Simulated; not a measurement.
# Surface bands of Pd(111), 15 layers

Which states of Pd(111), 15 layers live at the surface?

Calculated with an electronic-structure code; plane-wave DFT, PBEsol, built-in PAW, in the first sound run; inputs show where later runs differ.

**What experiment says.**

For Pd (clean (111) face, a compiled value), “Anisotropic work function of elemental crystals” (2019, arxiv:1902.07811) quotes earlier work: work function (clean (111) face, a compiled value) 5.67 eV.

## (1) The structure

The cell holds 15 atoms: 15 Pd. Cell: a = 2.751 Å, b = 2.751 Å, c = 49.442 Å, α = 90.0°, β = 90.0°, γ = 60.0°. Vacuum lies along c.

As a file:

```cif
data_structure
_symmetry_space_group_name_H-M 'P 1'
_symmetry_Int_Tables_number 1
_cell_length_a 2.7506
_cell_length_b 2.7506
_cell_length_c 49.4425
_cell_angle_alpha 90.000
_cell_angle_beta 90.000
_cell_angle_gamma 60.000
_cell_volume 323.97
loop_
_atom_site_label
_atom_site_type_symbol
_atom_site_fract_x
_atom_site_fract_y
_atom_site_fract_z
_atom_site_occupancy
Pd1 Pd 0.33333 0.33333 0.18203 1
Pd2 Pd 0.66667 0.66667 0.22745 1
Pd3 Pd 0.00000 0.00000 0.27288 1
Pd4 Pd 0.33333 0.33333 0.31830 1
Pd5 Pd 0.66667 0.66667 0.36373 1
Pd6 Pd 0.00000 0.00000 0.40915 1
Pd7 Pd 0.33333 0.33333 0.45458 1
Pd8 Pd 0.66667 0.66667 0.50000 1
Pd9 Pd 0.00000 0.00000 0.54542 1
Pd10 Pd 0.33333 0.33333 0.59085 1
Pd11 Pd 0.66667 0.66667 0.63627 1
Pd12 Pd 0.00000 0.00000 0.68170 1
Pd13 Pd 0.33333 0.33333 0.72712 1
Pd14 Pd 0.66667 0.66667 0.77255 1
Pd15 Pd 0.00000 0.00000 0.81797 1
```

## (2) Relaxation

The structure is relaxed first, because levels and dipoles at a surface follow the positions of the outer atoms.

Contents of input.yaml:

```yaml
crystal:
  lattice:
    - [2.7506453788, 0.0, 0.0]
    - [1.3753226894, 2.3821287749, 0.0]
    - [0.0, 0.0, 49.4424956601]
  atoms:
    - { symbol: Pd, position: [0.3333333333, 0.3333333333, 0.1820296464] }
    - { symbol: Pd, position: [0.6666666667, 0.6666666667, 0.2274539826] }
    - { symbol: Pd, position: [0.0, 0.0, 0.2728783188] }
    - { symbol: Pd, position: [0.3333333333, 0.3333333333, 0.3183026551] }
    - { symbol: Pd, position: [0.6666666667, 0.6666666667, 0.3637269913] }
    - { symbol: Pd, position: [0.0, 0.0, 0.4091513275] }
    - { symbol: Pd, position: [0.3333333333, 0.3333333333, 0.4545756638] }
    - { symbol: Pd, position: [0.6666666667, 0.6666666667, 0.5] }
    - { symbol: Pd, position: [0.0, 0.0, 0.5454243362] }
    - { symbol: Pd, position: [0.3333333333, 0.3333333333, 0.5908486725] }
    - { symbol: Pd, position: [0.6666666667, 0.6666666667, 0.6362730087] }
    - { symbol: Pd, position: [0.0, 0.0, 0.6816973449] }
    - { symbol: Pd, position: [0.3333333333, 0.3333333333, 0.7271216812] }
    - { symbol: Pd, position: [0.6666666667, 0.6666666667, 0.7725460174] }
    - { symbol: Pd, position: [0.0, 0.0, 0.8179703536] }
kpoints:
  mp_grid: { grid: [18, 18, 1] }
hamiltonian:
  xc: pbesol
scf:
  occupations: { method: fermi_dirac, width: 0.1 }
  convergence: { dr2_threshold: 1.0e-08 }
efield:
  axis: 3
  dipole_correction: true
  ramp_position: 0.97
  ramp_width: 0.06
relax:
  f_tol: 0.01
  max_steps: 60
  constraints: [{ sites: [3, 4, 5, 6, 7, 8, 9, 10, 11] }]
output:
  write_potential: true
  write_density: true
  volumetric_format: npy
```

Command:

```bash
> dft run input.yaml --threads 4 --pin off --max-ram 12288MiB --backend cpu --events-out ev --progress --plain --runs-dir out
```

Numbers of over 12 decimals in the logs are rounded to 6 here.

The program printed:

```text
Engine: dft, aarch64-unknown-linux-gnu
Pseudopotentials: kind: paw
Pseudopotential: Pd, paw, valence charge 18, recommended cutoff 420 eV (normal), Pd.paw
Functional definition: PBEsol
  exchange = pbesol_x
  correlation = pbesol_c
Crystal: 15 atoms, lattice volume = 323.967 Å³
Basis set: ecut = 420 eV, 6339 PW (Γ), exchange–correlation on 40×40×720 points (8 copies of the dense FFT grid, shifted against one another)
Bands: 162, of which v1, the nominal top of the filled ones, is band 135 counted from 1 (134 counted from 0)
Symmetry: 6 space group operations
k-points: 37 of 324 (time reversal used)
Non-local potential: Pd, projectors of the file, l = 0: 2, l = 1: 2, l = 2: 2, l = 3: 1
PAW form: soft (Blöchl's): semilocal exchange-correlation on the pseudo side does not see the compensation charge
PAW frozen core: Pd, regenerated for the run's functional, and the local potential with it (the file was generated under x = pbe(κ = 0.804, μ = 0.219515), c = pbe(β = 0.066725))
PAW one-centre angular grid: Pd, 590 points (default); XC on 64 Gauss nodes
Initial density: superposition of atomic densities (neutral atoms: chi_scale 0, normalization atom), corrected by the library's trained network
Initial wavefunctions: pseudopotential atomic-orbital guess
Functional: x = pbesol(κ = 0.804, μ = 0.123457), c = pbesol(β = 0.046)
SCF iter   1: F=—  HF=-103599.009743 eV  |F-HF|=—  |Δ(HF+E_count)|=         —  Δρ=1.96e-2  dr2=5.77e1  ethr=1.77e-3  p=0.000 e·Å  D=2.47e-13 V/Å  ΔV_dip=-0.00 eV  dr2_dipole=1.79e-6  V_vac-E_F(+/−)=4.74/4.74 eV  ⟨swp⟩=6.4  Hψ=22685  notcnv=0  defer=188
efield: sawtooth ramp at fractional position 0.9700 (set: `efield.ramp_position`, or a place that a band, a saddle search or an elastic batch's reference lends), width 0.0600; the density the first Hamiltonian is built on has a dipole p = 0.000 e·Å; the dipole correction subtracts the counter field D = 2.47e-13 V/Å, which shifts the + side's vacuum level by -0.00 eV against the − side's; the planar-averaged density in the ramp window peaks in size at 3.4e-5 e/Å³
preconditioner: auto → LDOS  [metal: Δε(μ)=0.005 eV  Ē_g=7.953 eV  σ=0.100 eV  W_gap=0.01  n_scr=58 (ndim 8)  ℏωp=25.3 eV  f_vac=0.305  D(μ)=29.03/eV (n_scr^D=344)  β→1.0]
SCF iter   2: F=—  HF=-103598.900999 eV  |F-HF|=—  |Δ(HF+E_count)|=   1.09e-1  Δρ=1.02e-2  dr2=5.66e-1  ethr=1.77e-3  p=0.000 e·Å  D=1.44e-4 V/Å  ΔV_dip=-0.01 eV  dr2_dipole=1.39e-4  V_vac-E_F(+/−)=5.47/5.48 eV  ⟨swp⟩=2.2  Hψ=7338  notcnv=0  defer=431
SCF iter   3: F=—  HF=-103598.830288 eV  |F-HF|=—  |Δ(HF+E_count)|=   7.07e-2  Δρ=1.59e-3  dr2=3.09e-2  ethr=2.10e-4  p=-0.000 e·Å  D=-1.15e-4 V/Å  ΔV_dip=0.01 eV  dr2_dipole=1.99e-4  V_vac-E_F(+/−)=5.33/5.32 eV  ⟨swp⟩=2.0  Hψ=8740  notcnv=0  defer=431
SCF iter   4: F=—  HF=-103598.831181 eV  |F-HF|=—  |Δ(HF+E_count)|=   8.93e-4  Δρ=7.28e-4  dr2=1.28e-2  ethr=1.14e-5  p=0.000 e·Å  D=3.14e-5 V/Å  ΔV_dip=-0.00 eV  dr2_dipole=8.78e-7  V_vac-E_F(+/−)=5.33/5.33 eV  ⟨swp⟩=2.0  Hψ=7903  notcnv=0  defer=431
SCF iter   5: F=—  HF=-103598.831439 eV  |F-HF|=—  |Δ(HF+E_count)|=   2.57e-4  Δρ=4.85e-4  dr2=2.90e-3  ethr=4.75e-6  p=-0.000 e·Å  D=-2.13e-5 V/Å  ΔV_dip=0.00 eV  dr2_dipole=3.10e-6  V_vac-E_F(+/−)=5.36/5.35 eV  ⟨swp⟩=1.7  Hψ=6307  notcnv=0  defer=431
SCF iter   6: F=—  HF=-103598.831413 eV  |F-HF|=—  |Δ(HF+E_count)|=   2.58e-5  Δρ=1.89e-4  dr2=3.97e-4  ethr=1.07e-6  p=-0.000 e·Å  D=-6.08e-6 V/Å  ΔV_dip=0.00 eV  dr2_dipole=8.29e-8  V_vac-E_F(+/−)=5.36/5.36 eV  ⟨swp⟩=1.7  Hψ=6726  notcnv=0  defer=431
SCF iter   7: F=—  HF=-103598.831416 eV  |F-HF|=—  |Δ(HF+E_count)|=   2.79e-6  Δρ=7.20e-5  dr2=6.28e-5  ethr=1.47e-7  p=0.000 e·Å  D=3.81e-6 V/Å  ΔV_dip=-0.00 eV  dr2_dipole=5.73e-7  V_vac-E_F(+/−)=5.36/5.36 eV  ⟨swp⟩=1.6  Hψ=6398  notcnv=0  defer=431
SCF iter   8: F=—  HF=-103598.831416 eV  |F-HF|=—  |Δ(HF+E_count)|=   1.94e-7  Δρ=3.38e-5  dr2=1.16e-5  ethr=2.33e-8  p=0.000 e·Å  D=2.49e-6 V/Å  ΔV_dip=-0.00 eV  dr2_dipole=2.72e-9  V_vac-E_F(+/−)=5.36/5.36 eV  ⟨swp⟩=1.4  Hψ=6231  notcnv=0  defer=431
SCF iter   9: F=—  HF=-103598.831618 eV  |F-HF|=—  |Δ(HF+E_count)|=   2.02e-4  Δρ=1.08e-5  dr2=1.31e-6  ethr=4.28e-9  p=-0.000 e·Å  D=-1.51e-6 V/Å  ΔV_dip=0.00 eV  dr2_dipole=3.74e-9  V_vac-E_F(+/−)=5.36/5.36 eV  ⟨swp⟩=2.1  Hψ=7633  notcnv=0  defer=387
SCF iter  10: F=—  HF=-103598.831618 eV  |F-HF|=—  |Δ(HF+E_count)|=   1.07e-7  Δρ=4.19e-6  dr2=1.73e-7  ethr=4.85e-10  p=0.000 e·Å  D=5.23e-7 V/Å  ΔV_dip=-0.00 eV  dr2_dipole=7.14e-10  V_vac-E_F(+/−)=5.36/5.36 eV  ⟨swp⟩=1.9  Hψ=7163  notcnv=0  defer=385
SCF iter  11: F=—  HF=-103598.831618 eV  |F-HF|=—  |Δ(HF+E_count)|=   4.14e-8  Δρ=2.16e-6  dr2=4.04e-8  ethr=6.40e-11  p=-0.000 e·Å  D=-3.60e-7 V/Å  ΔV_dip=0.00 eV  dr2_dipole=1.05e-9  V_vac-E_F(+/−)=5.36/5.36 eV  ⟨swp⟩=2.1  Hψ=8301  notcnv=0  defer=371
SCF iter  12: F=—  HF=-103598.831618 eV  |F-HF|=—  |Δ(HF+E_count)|=   5.73e-9  Δρ=9.38e-7  dr2=1.26e-8  ethr=3.70e-12  p=0.000 e·Å  D=3.54e-8 V/Å  ΔV_dip=-0.00 eV  dr2_dipole=2.68e-11  V_vac-E_F(+/−)=5.36/5.36 eV  ⟨swp⟩=9.0  Hψ=37560  notcnv=0
SCF iter  13: F=-103598.831618 eV  HF=-103598.831618 eV  |F-HF|=2.04e-10  |Δ(HF+E_count)|=   4.42e-9  Δρ=5.19e-7  dr2=2.32e-9  ethr=3.70e-12  p=0.000 e·Å  D=3.79e-8 V/Å  ΔV_dip=-0.00 eV  dr2_dipole=1.98e-12  V_vac-E_F(+/−)=5.36/5.36 eV  ⟨swp⟩=8.1  Hψ=34144  notcnv=0
SCF 1 converged in 13 iterations: F = -103598.831618 eV  dr2 = 2.32e-9
  greatest PAW one-centre occupation: 0.999 electrons in one spin orbital (limit 2), on the Pd atom at site 14 (counted from 0), in its partial waves of l = 0
relax step   1: F+E_penalty+E_count = -103598.83161784 eV  Δ(F+E_penalty+E_count) = +0.000e0 eV  max|allowed force component| = 6.674e-2 eV/Å  Δτ_max = 0.0000 Å  (13 SCF iters, accepted)
Initial density: handed on by an earlier stage of this run
Initial wavefunctions: those handed on with the density
iter 1 solved again at ethr=8.16e-4 eV; its pass at ethr=3.10e-3 eV (dr2=2.20e0 eV) is discarded
SCF iter   1: F=—  HF=-103598.868800 eV  |F-HF|=—  |Δ(HF+E_count)|=         —  Δρ=6.98e-3  dr2=1.79e0  ethr=8.16e-4  p=0.000 e·Å  D=3.79e-8 V/Å  ΔV_dip=-0.00 eV  dr2_dipole=8.25e-10  V_vac-E_F(+/−)=5.34/5.34 eV  ⟨swp⟩=1.2  Hψ=18447  notcnv=0  defer=435
[...]
SCF iter   1: F=—  HF=-103598.837449 eV  |F-HF|=—  |Δ(HF+E_count)|=         —  Δρ=1.66e-3  dr2=6.13e-2  ethr=4.59e-4  p=-0.000 e·Å  D=-1.96e-8 V/Å  ΔV_dip=0.00 eV  dr2_dipole=3.58e-11  V_vac-E_F(+/−)=5.35/5.35 eV  ⟨swp⟩=3.4  Hψ=9393  notcnv=0  defer=436
efield: sawtooth ramp at fractional position 0.9700 (set: `efield.ramp_position`, or a place that a band, a saddle search or an elastic batch's reference lends), width 0.0600; the density the first Hamiltonian is built on has a dipole p = -0.000 e·Å; the dipole correction subtracts the counter field D = -1.96e-8 V/Å, which shifts the + side's vacuum level by +0.00 eV against the − side's; the planar-averaged density in the ramp window peaks in size at 3.3e-6 e/Å³
preconditioner: auto → LDOS  [metal: Δε(μ)=0.003 eV  Ē_g=8.093 eV  σ=0.100 eV  W_gap=0.01  n_scr=58 (ndim 8)  ℏωp=25.3 eV  f_vac=0.307  D(μ)=29.83/eV (n_scr^D=358)  β→1.0]
SCF iter   2: F=—  HF=-103598.837813 eV  |F-HF|=—  |Δ(HF+E_count)|=   3.64e-4  Δρ=1.12e-3  dr2=1.17e-2  ethr=2.27e-5  p=-0.000 e·Å  D=-2.14e-5 V/Å  ΔV_dip=0.00 eV  dr2_dipole=1.91e-6  V_vac-E_F(+/−)=5.31/5.30 eV  ⟨swp⟩=2.0  Hψ=9140  notcnv=0  defer=436
SCF iter   3: F=—  HF=-103598.836290 eV  |F-HF|=—  |Δ(HF+E_count)|=   1.52e-3  Δρ=4.73e-4  dr2=2.59e-3  ethr=4.34e-6  p=0.000 e·Å  D=2.38e-5 V/Å  ΔV_dip=-0.00 eV  dr2_dipole=2.75e-6  V_vac-E_F(+/−)=5.36/5.36 eV  ⟨swp⟩=2.6  Hψ=9090  notcnv=0  defer=436
SCF iter   4: F=—  HF=-103598.836068 eV  |F-HF|=—  |Δ(HF+E_count)|=   2.23e-4  Δρ=1.24e-4  dr2=4.92e-5  ethr=9.59e-7  p=-0.000 e·Å  D=-3.78e-6 V/Å  ΔV_dip=0.00 eV  dr2_dipole=4.66e-8  V_vac-E_F(+/−)=5.35/5.35 eV  ⟨swp⟩=2.1  Hψ=8113  notcnv=0  defer=436
SCF iter   5: F=—  HF=-103598.836062 eV  |F-HF|=—  |Δ(HF+E_count)|=   6.19e-6  Δρ=3.08e-5  dr2=7.07e-6  ethr=1.82e-8  p=0.000 e·Å  D=1.13e-7 V/Å  ΔV_dip=-0.00 eV  dr2_dipole=3.37e-9  V_vac-E_F(+/−)=5.35/5.35 eV  ⟨swp⟩=2.9  Hψ=10444  notcnv=0  defer=436
SCF iter   6: F=—  HF=-103598.836263 eV  |F-HF|=—  |Δ(HF+E_count)|=   2.02e-4  Δρ=1.88e-5  dr2=3.18e-6  ethr=2.62e-9  p=0.000 e·Å  D=6.04e-7 V/Å  ΔV_dip=-0.00 eV  dr2_dipole=3.08e-9  V_vac-E_F(+/−)=5.35/5.35 eV  ⟨swp⟩=2.1  Hψ=7898  notcnv=0  defer=436
SCF iter   7: F=—  HF=-103598.836264 eV  |F-HF|=—  |Δ(HF+E_count)|=   3.30e-7  Δρ=1.12e-5  dr2=1.39e-6  ethr=1.18e-9  p=-0.000 e·Å  D=-3.69e-7 V/Å  ΔV_dip=0.00 eV  dr2_dipole=1.63e-9  V_vac-E_F(+/−)=5.35/5.35 eV  ⟨swp⟩=1.0  Hψ=5637  notcnv=0  defer=436
SCF iter   8: F=—  HF=-103598.836264 eV  |F-HF|=—  |Δ(HF+E_count)|=   8.46e-8  Δρ=3.85e-6  dr2=1.30e-7  ethr=5.15e-10  p=-0.000 e·Å  D=-5.51e-8 V/Å  ΔV_dip=0.00 eV  dr2_dipole=2.17e-10  V_vac-E_F(+/−)=5.35/5.35 eV  ⟨swp⟩=1.2  Hψ=5637  notcnv=0  defer=436
SCF iter   9: F=-103598.836264 eV  HF=-103598.836264 eV  |F-HF|=1.15e-8  |Δ(HF+E_count)|=   2.85e-8  Δρ=1.42e-6  dr2=9.31e-9  ethr=3.70e-12  p=-0.000 e·Å  D=-1.45e-8 V/Å  ΔV_dip=0.00 eV  dr2_dipole=2.15e-10  V_vac-E_F(+/−)=5.35/5.35 eV  ⟨swp⟩=8.4  Hψ=42075  notcnv=0
SCF 3 converged in 9 iterations: F = -103598.836264 eV  dr2 = 9.31e-9
relax step   3: F+E_penalty+E_count = -103598.83626387 eV  Δ(F+E_penalty+E_count) = -6.785e-4 eV  max|allowed force component| = 8.283e-4 eV/Å  Δτ_max = 0.0181 Å  (9 SCF iters, accepted)
NSCF: frozen V_eff on 37 k-points
the band table was solved once a step of the walk had ended and its energy, with any forces and stress, was formed, with the checks that follow a solve (27998 applications of the Hamiltonian). They found nothing against the state; the energy, forces and stress were not computed again (output.eigenvalues in the input reference)
WARN: The output density's exchange-correlation potential varies sharply where the density is thin. Do not read a vacuum level from v_tot or v_xc, or from such a field of the output density. On a cell that repeats whose density bears no net charge and no dipole along the vacuum's axis use v_es (v_loc + v_h of the components); under efield.dipole_correction with no amplitude use v_es + v_field, which holds any externa [...]
SCF converged after 9 iterations
Free energy (F): -103598.836264 eV
Harris-Foulkes:  -103598.836264 eV  (|F-HF|=1.15e-8)
Internal energy: -103597.890058 eV  (E = F + TS)
E sigma→0 (E₀):  -103598.363161 eV
Entropy (-TS):   -0.946206 eV (-63.080 meV/atom)
Fermi energy:    11.754716 eV
Dipole field:    D = -0.000016 V/Å  (p = -0.000028 e·Å, saw-weighted, corrected)
Work function:   Φ+ = 5.3504 eV   Φ− = 5.3496 eV
Levels:          The Fermi level and band energies are counted from a zero that moves with the ramp; work functions are not
--- Per-component energies (eV) ---
  E_band       = -4218.216786
  E_kinetic    = 7699.565774
  E_local      = -881567.466122  (includes V_loc(G=0)·N_el)
  E_nonlocal   = 3289.619370
  E_hartree    = 437234.114953
  E_xc         = -2513.052664
  E_vxc        = -3164.628453  (∫ρ·V_xc dr)
  E_paw        = -55272.190062  (= ΣΔE_a)
  E_vpaw       = -4943.497084  (= ΣTr[D̂ρ^β])
  E_aug_tail   = 0.003407  (compensation charges beyond the density's cutoff)
  E_efield     = 0.000000  (sawtooth field / dipole correction)
  E_vefield    = 0.000000  (∫n·V_field dr)
  E_ewald      = 387526.977425
  E_core_change = 4.537861  (= ΣΔE_core)
  E_smearing   = -0.946206  (= −TS)
  E_closure    = 0.000000  (closes the sum)
  Σ components = -103598.836264   (vs F -103598.836264, Δ=0.00e0)
--- Forces (eV/Å), atoms counted from 1 ---
  atom   1  Pd    -0.00000000     0.00000000     0.00007432
  atom   2  Pd     0.00000000     0.00000000    -0.00082827
  atom   3  Pd    -0.00000000     0.00000000     0.00035564
  atom   4  Pd    -0.00000000     0.00000000     0.07827407
  atom   5  Pd    -0.00000000     0.00000000    -0.00801736
  atom   6  Pd     0.00000000     0.00000000     0.00574008
  atom   7  Pd    -0.00000000     0.00000000    -0.00103453
  atom   8  Pd     0.00000000     0.00000000     0.00000029
  atom   9  Pd    -0.00000000     0.00000000     0.00103418
  atom  10  Pd    -0.00000000     0.00000000    -0.00574014
  atom  11  Pd     0.00000000     0.00000000     0.00801785
  atom  12  Pd    -0.00000000     0.00000000    -0.07827946
  atom  13  Pd    -0.00000000    -0.00000000    -0.00034772
  atom  14  Pd    -0.00000000     0.00000000     0.00081817
  atom  15  Pd    -0.00000000     0.00000000    -0.00007021
  max |Σ_I F_I| component: 3.08e-6 eV/Å
--- Band table (eV; the first three rows and the last of 37) ---
  k-point 0: bands = [... 131 lower, 10.7485, 10.9165, 10.9165, 10.9949, 11.0998, 11.0998, 11.2806, 11.2806, ... 23 higher]
  k-point 1: bands = [... 131 lower, 10.7632, 10.8095, 10.8980, 10.9254, 11.0464, 11.1061, 11.1304, 11.2570, ... 23 higher]
  k-point 2: bands = [... 131 lower, 10.6944, 10.7436, 10.7984, 10.8680, 10.9472, 11.0706, 11.1217, 11.2998, ... 23 higher]
  k-point 36: bands = [... 131 lower, 11.5636, 11.5950, 11.5950, 11.6065, 17.6841, 17.6878, 17.6878, 17.7584, ... 23 higher]
--- Relaxed structure (3 steps of the walk, 3 accepted, 0 SCFs on fresh bases) ---
  F+E_penalty+E_count = -103598.83626387 eV   max|allowed force component| = 8.283e-4 eV/Å
  atoms:
    - { symbol: Pd, position: [0.333333, 0.333333, 0.183020] }
    - { symbol: Pd, position: [0.666667, 0.666667, 0.228207] }
    - { symbol: Pd, position: [0, 0, 0.273189] }
    - { symbol: Pd, position: [0.333333, 0.333333, 0.3183026551] }
    - { symbol: Pd, position: [0.666667, 0.666667, 0.3637269913] }
    - { symbol: Pd, position: [0.0, 0.0, 0.409151] }
    - { symbol: Pd, position: [0.333333, 0.333333, 0.454576] }
    - { symbol: Pd, position: [0.666667, 0.666667, 0.5] }
    - { symbol: Pd, position: [0.0, 0.0, 0.5454243362] }
    - { symbol: Pd, position: [0.333333, 0.333333, 0.5908486725] }
    - { symbol: Pd, position: [0.666667, 0.666667, 0.6362730087] }
    - { symbol: Pd, position: [0.0, 0.0, 0.6816973449] }
    - { symbol: Pd, position: [0.333333, 0.333333, 0.726811] }
    - { symbol: Pd, position: [0.666667, 0.666667, 0.771793] }
    - { symbol: Pd, position: [0, 0.0, 0.816980] }
```

Wall time 4.2 min (4 threads of Arm Neoverse V1, shared host); peak memory 2.1 GiB; 16 min of CPU time.

The steps of the relaxation:

```csv
step,energy less that of the first step (eV),largest force component (eV/Å)
1,0.0000,0.0667
2,-0.0040,0.0314
3,-0.0046,0.0008
```

Forces are held to the 6 operations that the run works with; a distortion that breaks them can't arise in this run.

The atoms that moved most (Å):

```csv
atom,dx,dy,dz,length
Pd15,0.000,0.000,-0.049,0.049
Pd1,0.000,0.000,0.049,0.049
Pd14,0.000,0.000,-0.037,0.037
Pd2,0.000,0.000,0.037,0.037
Pd13,0.000,0.000,-0.015,0.015
Pd3,0.000,0.000,0.015,0.015
```

Numbers from this step:

| Quantity | Value |
| --- | --- |
| energy at zero smearing | -103598.3632 eV |
| work function, upper face | 5.350 eV |

The relaxation took 3 steps and lowered the energy by 0.0046 eV; the largest force on the free atoms ends at 8.3e-4 eV/Å.

The work function of the upper face is 5.35 eV.

(Continued in part 2 of 3.)

[Logs are printed without paths, hosts, clocks, repeated set-up lines and the standing remarks that a program may print on its own settings, such as how far it seeks lower states.]

[Hosts, paths, dates, database ids (printed as entryN), source tags and the programs' standing remarks are cut or masked in the printed files.]

[Maps of the electrostatic potential energy from the program leave out the sawtooth potential of an applied field or a dipole correction, so their vacuum need not be flat; planar profiles and work functions include it.]
